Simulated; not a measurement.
# Preparing Al2O3 (R-3c) as a host crystal, part 3 of 3

Aim: the runs on the perfect crystal Al2O3 (R-3c) that a defect calculation needs first.

Plane-wave PAW DFT, LDA; relaxation of the host's cell and atoms (the session's first sound run).

So far: The starting structure; Host cell relaxation; Primitive cell on a dense mesh; Self-consistent run; Defect free supercell relaxed from its symmetric sites.

### 6. Defect free supercell relaxed from displaced atoms

This step: plane-wave PAW DFT, LDA; relaxation of the defect-free supercell from random displacements, a test of the host's stability.

Contents of pristine.rattled/input.yaml:

```yaml
crystal:
  lattice:
    - [4.7292417105, 2.7304289746, 8.5945411704]
    - [-4.7292417105, 2.7304289746, 8.5945411704]
    - [0.0, -5.4608579492, 8.5945411704]
  atoms:
    - { symbol: Al, position: [0.323987302, 0.323987302, 0.323987302] }
    - { symbol: Al, position: [0.426012698, 0.426012698, 0.426012698] }
    - { symbol: Al, position: [0.073987302, 0.073987302, 0.073987302] }
    - { symbol: Al, position: [0.176012698, 0.176012698, 0.176012698] }
    - { symbol: O, position: [0.2220706784, 0.0279293216, 0.375] }
    - { symbol: O, position: [0.4720706784, 0.125, 0.2779293216] }
    - { symbol: O, position: [0.0279293216, 0.375, 0.2220706784] }
    - { symbol: O, position: [0.375, 0.2220706784, 0.0279293216] }
    - { symbol: O, position: [0.125, 0.2779293216, 0.4720706784] }
    - { symbol: O, position: [0.2779293216, 0.4720706784, 0.125] }
    - { symbol: Al, position: [0.323987302, 0.323987302, 0.823987302] }
    - { symbol: Al, position: [0.426012698, 0.426012698, 0.926012698] }
    - { symbol: Al, position: [0.073987302, 0.073987302, 0.573987302] }
    - { symbol: Al, position: [0.176012698, 0.176012698, 0.676012698] }
    - { symbol: O, position: [0.2220706784, 0.0279293216, 0.875] }
    - { symbol: O, position: [0.4720706784, 0.125, 0.7779293216] }
    - { symbol: O, position: [0.0279293216, 0.375, 0.7220706784] }
    - { symbol: O, position: [0.375, 0.2220706784, 0.5279293216] }
    - { symbol: O, position: [0.125, 0.2779293216, 0.9720706784] }
    - { symbol: O, position: [0.2779293216, 0.4720706784, 0.625] }
    - { symbol: Al, position: [0.323987302, 0.823987302, 0.323987302] }
    - { symbol: Al, position: [0.426012698, 0.926012698, 0.426012698] }
    - { symbol: Al, position: [0.073987302, 0.573987302, 0.073987302] }
    - { symbol: Al, position: [0.176012698, 0.676012698, 0.176012698] }
    - { symbol: O, position: [0.2220706784, 0.5279293216, 0.375] }
    - { symbol: O, position: [0.4720706784, 0.625, 0.2779293216] }
    - { symbol: O, position: [0.0279293216, 0.875, 0.2220706784] }
    - { symbol: O, position: [0.375, 0.7220706784, 0.0279293216] }
    - { symbol: O, position: [0.125, 0.7779293216, 0.4720706784] }
    - { symbol: O, position: [0.2779293216, 0.9720706784, 0.125] }
    - { symbol: Al, position: [0.323987302, 0.823987302, 0.823987302] }
    - { symbol: Al, position: [0.426012698, 0.926012698, 0.926012698] }
    - { symbol: Al, position: [0.073987302, 0.573987302, 0.573987302] }
    - { symbol: Al, position: [0.176012698, 0.676012698, 0.676012698] }
    - { symbol: O, position: [0.2220706784, 0.5279293216, 0.875] }
    - { symbol: O, position: [0.4720706784, 0.625, 0.7779293216] }
    - { symbol: O, position: [0.0279293216, 0.875, 0.7220706784] }
    - { symbol: O, position: [0.375, 0.7220706784, 0.5279293216] }
    - { symbol: O, position: [0.125, 0.7779293216, 0.9720706784] }
    - { symbol: O, position: [0.2779293216, 0.9720706784, 0.625] }
    - { symbol: Al, position: [0.823987302, 0.323987302, 0.323987302] }
    - { symbol: Al, position: [0.926012698, 0.426012698, 0.426012698] }
    - { symbol: Al, position: [0.573987302, 0.073987302, 0.073987302] }
    - { symbol: Al, position: [0.676012698, 0.176012698, 0.176012698] }
    - { symbol: O, position: [0.7220706784, 0.0279293216, 0.375] }
    - { symbol: O, position: [0.9720706784, 0.125, 0.2779293216] }
    - { symbol: O, position: [0.5279293216, 0.375, 0.2220706784] }
    - { symbol: O, position: [0.875, 0.2220706784, 0.0279293216] }
    - { symbol: O, position: [0.625, 0.2779293216, 0.4720706784] }
    - { symbol: O, position: [0.7779293216, 0.4720706784, 0.125] }
    - { symbol: Al, position: [0.823987302, 0.323987302, 0.823987302] }
    - { symbol: Al, position: [0.926012698, 0.426012698, 0.926012698] }
    - { symbol: Al, position: [0.573987302, 0.073987302, 0.573987302] }
    - { symbol: Al, position: [0.676012698, 0.176012698, 0.676012698] }
    - { symbol: O, position: [0.7220706784, 0.0279293216, 0.875] }
    - { symbol: O, position: [0.9720706784, 0.125, 0.7779293216] }
    - { symbol: O, position: [0.5279293216, 0.375, 0.7220706784] }
    - { symbol: O, position: [0.875, 0.2220706784, 0.5279293216] }
    - { symbol: O, position: [0.625, 0.2779293216, 0.9720706784] }
    - { symbol: O, position: [0.7779293216, 0.4720706784, 0.625] }
    - { symbol: Al, position: [0.823987302, 0.823987302, 0.323987302] }
    - { symbol: Al, position: [0.926012698, 0.926012698, 0.426012698] }
    - { symbol: Al, position: [0.573987302, 0.573987302, 0.073987302] }
    - { symbol: Al, position: [0.676012698, 0.676012698, 0.176012698] }
    - { symbol: O, position: [0.7220706784, 0.5279293216, 0.375] }
    - { symbol: O, position: [0.9720706784, 0.625, 0.2779293216] }
    - { symbol: O, position: [0.5279293216, 0.875, 0.2220706784] }
    - { symbol: O, position: [0.875, 0.7220706784, 0.0279293216] }
    - { symbol: O, position: [0.625, 0.7779293216, 0.4720706784] }
    - { symbol: O, position: [0.7779293216, 0.9720706784, 0.125] }
    - { symbol: Al, position: [0.823987302, 0.823987302, 0.823987302] }
    - { symbol: Al, position: [0.926012698, 0.926012698, 0.926012698] }
    - { symbol: Al, position: [0.573987302, 0.573987302, 0.573987302] }
    - { symbol: Al, position: [0.676012698, 0.676012698, 0.676012698] }
    - { symbol: O, position: [0.7220706784, 0.5279293216, 0.875] }
    - { symbol: O, position: [0.9720706784, 0.625, 0.7779293216] }
    - { symbol: O, position: [0.5279293216, 0.875, 0.7220706784] }
    - { symbol: O, position: [0.875, 0.7220706784, 0.5279293216] }
    - { symbol: O, position: [0.625, 0.7779293216, 0.9720706784] }
    - { symbol: O, position: [0.7779293216, 0.9720706784, 0.625] }
basis:
  ecutwfc: 420
  xc_grid: 2
hamiltonian:
  xc: lda
kpoints:
  mp_grid: { grid: [1, 1, 1] }
scf:
  occupations: { method: fermi_dirac, width: 0.01 }
  max_iter: 80
output:
  forces: true
relax:
  f_tol: 0.01
  max_steps: 120
  random_displacement: { amplitude: 0.08, seed: 57 }
checkpoint:
  write: "../pristine.rattled.run"
  compress: false
  write_wavefunctions: false
  write_every: 100000
```

On the command line:

```bash
$ dft run input.yaml --threads 4 --pin off --max-ram 7536MiB --backend cpu --events-out ev --progress --plain --runs-dir out
```

Numbers of over 12 decimals in the logs are rounded to 6 here.

Output:

```text
[...]
Crystal: 80 atoms, lattice volume = 665.881 Å³
Basis set: ecut = 420 eV, 12965 PW (Γ), exchange–correlation on 144×144×144 points (8 copies of the dense FFT grid, shifted against one another)
Bands: 272, of which v1, the nominal top of the filled ones, is band 192 counted from 1 (191 counted from 0)
Symmetry: 1 space group operations
k-points: 1
[...]
SCF iter   1: F=—  HF=-43193.998619 eV  |F-HF|=—  |Δ(HF+E_count)|=         —  Δρ=1.67e-2  dr2=1.57e0  ethr=1.77e-3  ⟨swp⟩=8.0  Hψ=1445  notcnv=0  defer=30
[...]
SCF iter   6: F=-43193.494277 eV  HF=-43193.494278 eV  |F-HF|=1.17e-6  |Δ(HF+E_count)|=   5.46e-6  Δρ=2.31e-5  dr2=2.33e-6  ethr=6.51e-10  ⟨swp⟩=3.0  Hψ=818  notcnv=0
SCF 1 converged in 6 iterations: F = -43193.494277 eV  dr2 = 2.33e-6
[...]
relax step   1: F+E_penalty+E_count = -43193.49427684 eV  Δ(F+E_penalty+E_count) = +0.000e0 eV  max|allowed force component| = 2.921e0 eV/Å  Δτ_max = 0.0000 Å  (6 SCF iters, dr2 threshold 2.50e-6 eV, accepted)
[...]
relax step   2: F+E_penalty+E_count = -43196.44463896 eV  Δ(F+E_penalty+E_count) = -2.950e0 eV  max|allowed force component| = 1.786e0 eV/Å  Δτ_max = 0.0636 Å  (6 SCF iters, dr2 threshold 1.00e-4 eV, accepted)
relax step   3: F+E_penalty+E_count = -43198.39764677 eV  Δ(F+E_penalty+E_count) = -1.953e0 eV  max|allowed force component| = 2.670e-2 eV/Å  Δτ_max = 0.0786 Å  (6 SCF iters, dr2 threshold 1.00e-4 eV, accepted)
relax step   4: F+E_penalty+E_count = -43198.39765154 eV  Δ(F+E_penalty+E_count) = -4.771e-6 eV  max|allowed force component| = 2.663e-2 eV/Å  Δτ_max = 0.0000 Å  (4 SCF iters, accepted)
SCF iter   1: F=—  HF=-43198.397871 eV  |F-HF|=—  |Δ(HF+E_count)|=         —  Δρ=2.27e-4  dr2=2.89e-4  ethr=1.31e-6  ⟨swp⟩=4.0  Hψ=520  notcnv=0  defer=76
[...]
SCF iter   5: F=-43198.398321 eV  HF=-43198.398321 eV  |F-HF|=7.25e-9  |Δ(HF+E_count)|=   6.49e-8  Δρ=1.61e-6  dr2=1.29e-8  ethr=2.60e-11  ⟨swp⟩=4.0  Hψ=734  notcnv=0
SCF 5 converged in 5 iterations: F = -43198.398321 eV  dr2 = 1.29e-8
relax step   5: F+E_penalty+E_count = -43198.39832054 eV  Δ(F+E_penalty+E_count) = -6.690e-4 eV  max|allowed force component| = 6.271e-4 eV/Å  Δτ_max = 0.0024 Å  (5 SCF iters, accepted)
SCF converged after 5 iterations
Free energy (F): -43198.398321 eV
[...]
Internal energy: -43198.398321 eV  (E = F + TS)
E sigma→0 (E₀):  -43198.398321 eV
Fermi energy:    10.891551 eV
[...]
--- Forces (eV/Å), atoms counted from 1 ---
  atom   1  Al     0.00002551     0.00030143     0.00010375
  atom   2  Al    -0.00014355     0.00011105     0.00022422
  atom   3  Al     0.00010539     0.00007079     0.00032557
  atom   4  Al    -0.00003269    -0.00010832     0.00014251
  atom   5  O     -0.00003610    -0.00028623    -0.00013286
  atom   6  O      0.00001631    -0.00015717    -0.00026246
  atom   7  O     -0.00036979    -0.00015330    -0.00003546
  atom   8  O     -0.00019434    -0.00020275    -0.00000086
  atom   9  O      0.00030276    -0.00007492    -0.00010838
  atom  10  O      0.00005764     0.00012098     0.00012879
  atom  11  Al    -0.00002389    -0.00008355     0.00009138
  atom  12  Al     0.00002251     0.00003727     0.00027637
  atom  13  Al     0.00026767    -0.00007988    -0.00012538
  atom  14  Al     0.00029952     0.00036712     0.00018077
  atom  15  O     -0.00007193     0.00017458    -0.00040158
  atom  16  O      0.00016139     0.00011495    -0.00005654
  atom  17  O     -0.00003596     0.00004388    -0.00025733
  atom  18  O     -0.00011560    -0.00018791    -0.00026561
  atom  19  O      0.00031316     0.00003331    -0.00000719
  atom  20  O     -0.00003774    -0.00010552    -0.00002634
  atom  21  Al     0.00000032     0.00005333     0.00012979
  atom  22  Al    -0.00008130     0.00018417    -0.00013076
  atom  23  Al    -0.00007011     0.00021852     0.00036873
  atom  24  Al     0.00009558     0.00003337     0.00032327
  atom  25  O      0.00017480    -0.00019820     0.00013072
  atom  26  O     -0.00000215    -0.00013861    -0.00017670
  atom  27  O     -0.00015249    -0.00003626     0.00005337
  atom  28  O     -0.00027708     0.00011202    -0.00026186
  atom  29  O      0.00022208    -0.00001100    -0.00008378
  atom  30  O     -0.00025197    -0.00003188    -0.00036876
  atom  31  Al    -0.00008587    -0.00022971     0.00011859
  atom  32  Al     0.00037577    -0.00002449     0.00024457
  atom  33  Al    -0.00010386    -0.00001632    -0.00002310
  atom  34  Al     0.00006601     0.00014412    -0.00001706
  atom  35  O      0.00010667     0.00013485     0.00026414
  atom  36  O      0.00014427     0.00001024    -0.00000433
  atom  37  O     -0.00008228     0.00005543     0.00015529
  atom  38  O      0.00019713     0.00010960    -0.00001958
  atom  39  O     -0.00004026     0.00010562    -0.00002350
  atom  40  O     -0.00010697    -0.00009837    -0.00029466
[...]
atom  69  O     -0.00011819     0.00013884    -0.00019587
  atom  70  O     -0.00000918    -0.00002405     0.00005208
  atom  71  Al     0.00062713    -0.00014515    -0.00010326
  atom  72  Al     0.00003802    -0.00023074    -0.00008679
  atom  73  Al     0.00026840     0.00012429     0.00010204
  atom  74  Al    -0.00014783    -0.00017802     0.00014901
  atom  75  O      0.00006217     0.00014135    -0.00030889
  atom  76  O     -0.00009555    -0.00010808     0.00005844
  atom  77  O      0.00000466     0.00015316    -0.00003443
  atom  78  O      0.00008559     0.00022036    -0.00003901
  atom  79  O      0.00002201    -0.00003288    -0.00017528
  atom  80  O     -0.00010481    -0.00003151     0.00019451
  max |Σ_I F_I| component: 8.18e-5 eV/Å
--- Relaxed structure (5 steps of the walk, 5 accepted, 0 SCFs on fresh bases) ---
  F+E_penalty+E_count = -43198.39832054 eV   max|allowed force component| = 6.271e-4 eV/Å
  atoms:
    - { symbol: Al, position: [0.323929, 0.324463, 0.324549] }
    - { symbol: Al, position: [0.425988, 0.426516, 0.426599] }
    - { symbol: Al, position: [0.073929, 0.074463, 0.074548] }
    - { symbol: Al, position: [0.175992, 0.176515, 0.176597] }
    - { symbol: O, position: [0.221887, 0.028572, 0.375571] }
    - { symbol: O, position: [0.471884, 0.125492, 0.278650] }
    - { symbol: O, position: [0.028041, 0.375484, 0.222497] }
    - { symbol: O, position: [0.374965, 0.222410, 0.028646] }
    - { symbol: O, position: [0.124955, 0.278572, 0.472500] }
    - { symbol: O, position: [0.278035, 0.472409, 0.125575] }
    - { symbol: Al, position: [0.323931, 0.324465, 0.824543] }
    - { symbol: Al, position: [0.425985, 0.426515, 0.926600] }
    - { symbol: Al, position: [0.073933, 0.074467, 0.574545] }
    - { symbol: Al, position: [0.175983, 0.176518, 0.676606] }
    - { symbol: O, position: [0.221882, 0.028568, 0.875577] }
    - { symbol: O, position: [0.471880, 0.125492, 0.778650] }
    - { symbol: O, position: [0.028038, 0.375491, 0.722499] }
    - { symbol: O, position: [0.374960, 0.222414, 0.528651] }
    - { symbol: O, position: [0.124957, 0.278570, 0.972497] }
    - { symbol: O, position: [0.278038, 0.472415, 0.625570] }
    - { symbol: Al, position: [0.323934, 0.824463, 0.324548] }
    - { symbol: Al, position: [0.425988, 0.926519, 0.426602] }
    - { symbol: Al, position: [0.073930, 0.574458, 0.074547] }
    - { symbol: Al, position: [0.175986, 0.676515, 0.176597] }
    - { symbol: O, position: [0.221881, 0.528570, 0.375571] }
    - { symbol: O, position: [0.471883, 0.625491, 0.278654] }
    - { symbol: O, position: [0.028039, 0.875488, 0.222494] }
    - { symbol: O, position: [0.374960, 0.722411, 0.028654] }
    - { symbol: O, position: [0.124959, 0.778571, 0.472495] }
    - { symbol: O, position: [0.278042, 0.972413, 0.125574] }
    - { symbol: Al, position: [0.323935, 0.824462, 0.824545] }
    - { symbol: Al, position: [0.425983, 0.926520, 0.926602] }
    - { symbol: Al, position: [0.073934, 0.574463, 0.574545] }
    - { symbol: Al, position: [0.175982, 0.676520, 0.676602] }
    - { symbol: O, position: [0.221878, 0.528565, 0.875574] }
    - { symbol: O, position: [0.471880, 0.625490, 0.778653] }
    - { symbol: O, position: [0.028037, 0.875493, 0.722494] }
    - { symbol: O, position: [0.374955, 0.722417, 0.528655] }
    - { symbol: O, position: [0.124962, 0.778565, 0.972494] }
    - { symbol: O, position: [0.278039, 0.972417, 0.625573] }
    - { symbol: Al, position: [0.823938, 0.324456, 0.324548] }
    - { symbol: Al, position: [0.925982, 0.426518, 0.426604] }
    - { symbol: Al, position: [0.573937, 0.074460, 0.074545] }
    - { symbol: Al, position: [0.675984, 0.176520, 0.176600] }
    - { symbol: O, position: [0.721884, 0.028567, 0.375571] }
    - { symbol: O, position: [0.971886, 0.125485, 0.278650] }
    - { symbol: O, position: [0.528037, 0.375493, 0.222496] }
    - { symbol: O, position: [0.874957, 0.222416, 0.028652] }
    - { symbol: O, position: [0.624962, 0.278568, 0.472493] }
    - { symbol: O, position: [0.778035, 0.472415, 0.125577] }
    - { symbol: Al, position: [0.823933, 0.324464, 0.824550] }
    - { symbol: Al, position: [0.925985, 0.426521, 0.926601] }
    - { symbol: Al, position: [0.573934, 0.074460, 0.574545] }
    - { symbol: Al, position: [0.675983, 0.176518, 0.676599] }
    - { symbol: O, position: [0.721883, 0.028569, 0.875571] }
    - { symbol: O, position: [0.971883, 0.125489, 0.778655] }
    - { symbol: O, position: [0.528035, 0.375494, 0.722492] }
    - { symbol: O, position: [0.874959, 0.222411, 0.528652] }
    - { symbol: O, position: [0.624961, 0.278570, 0.972494] }
    - { symbol: O, position: [0.778038, 0.472413, 0.625577] }
    - { symbol: Al, position: [0.823933, 0.824461, 0.324543] }
    - { symbol: Al, position: [0.925988, 0.926514, 0.426598] }
    - { symbol: Al, position: [0.573931, 0.574467, 0.074548] }
    - { symbol: Al, position: [0.675989, 0.676513, 0.176605] }
    - { symbol: O, position: [0.721885, 0.528567, 0.375577] }
    - { symbol: O, position: [0.971883, 0.625489, 0.278648] }
    - { symbol: O, position: [0.528043, 0.875487, 0.222500] }
    - { symbol: O, position: [0.874960, 0.722413, 0.028648] }
    - { symbol: O, position: [0.624960, 0.778567, 0.472500] }
    - { symbol: O, position: [0.778039, 0.972413, 0.125571] }
    - { symbol: Al, position: [0.823927, 0.824469, 0.824546] }
    - { symbol: Al, position: [0.925990, 0.926516, 0.926598] }
    - { symbol: Al, position: [0.573928, 0.574466, 0.574549] }
    - { symbol: Al, position: [0.675989, 0.676515, 0.676601] }
    - { symbol: O, position: [0.721882, 0.528571, 0.875576] }
    - { symbol: O, position: [0.971881, 0.625494, 0.778649] }
    - { symbol: O, position: [0.528037, 0.875489, 0.722498] }
    - { symbol: O, position: [0.874960, 0.722412, 0.528651] }
    - { symbol: O, position: [0.624957, 0.778571, 0.972498] }
    - { symbol: O, position: [0.778036, 0.972412, 0.625571] }
```

Elapsed: 5.7 s, on 4 threads of AMD EPYC 9R45, shared host; peak memory 0.89 GiB; 20 s of CPU time.

The steps of the relaxation:

| step | energy less that of the first step (eV) | largest force component (eV/Å) |
| --- | --- | --- |
| 1 | 0.0000 | 2.9212 |
| 2 | -2.9504 | 1.7863 |
| 3 | -4.9034 | 0.0267 |
| 4 | -4.9034 | 0.0266 |
| 5 | -4.9040 | 0.0006 |

The relaxation ends 61 meV an atom lower than the displaced start, with a largest force component of 6.3e-4 eV/Å.

### 7. Results

- primitive cell vectors, lengths: 5.091, 5.091, 5.091 Å
- supercell relaxed in its symmetry less the displaced and relaxed one: 0.000 eV
- energy an atom at the zone centre alone less that on the dense mesh: 0.006 eV

What this shows: Step 2: The cell shrank by 4.8 % in volume. Step 6: The energy fell by 4.904 eV from the randomly displaced start; the atoms end within 0.005 Å of the sites as typed, once the mean shift is taken out. The displaced cell ends within 0.01 eV of the symmetric one relaxed in its symmetry, so no lower structure shows in this supercell. All at zero temperature.

[Logs are printed without paths, hosts, clocks, repeated set-up lines and the standing remarks that a program may print on its own settings, such as how far it seeks lower states.]

[Hosts, paths, dates, database ids (printed as entryN), source tags and the programs' standing remarks are cut or masked in the printed files.]

[Runs of the host that timed out are not shown.]

[For some hosts the program warned that the k-mesh of the response run may be too coarse for force constants and the static dielectric constant; such warnings are not always shown.]
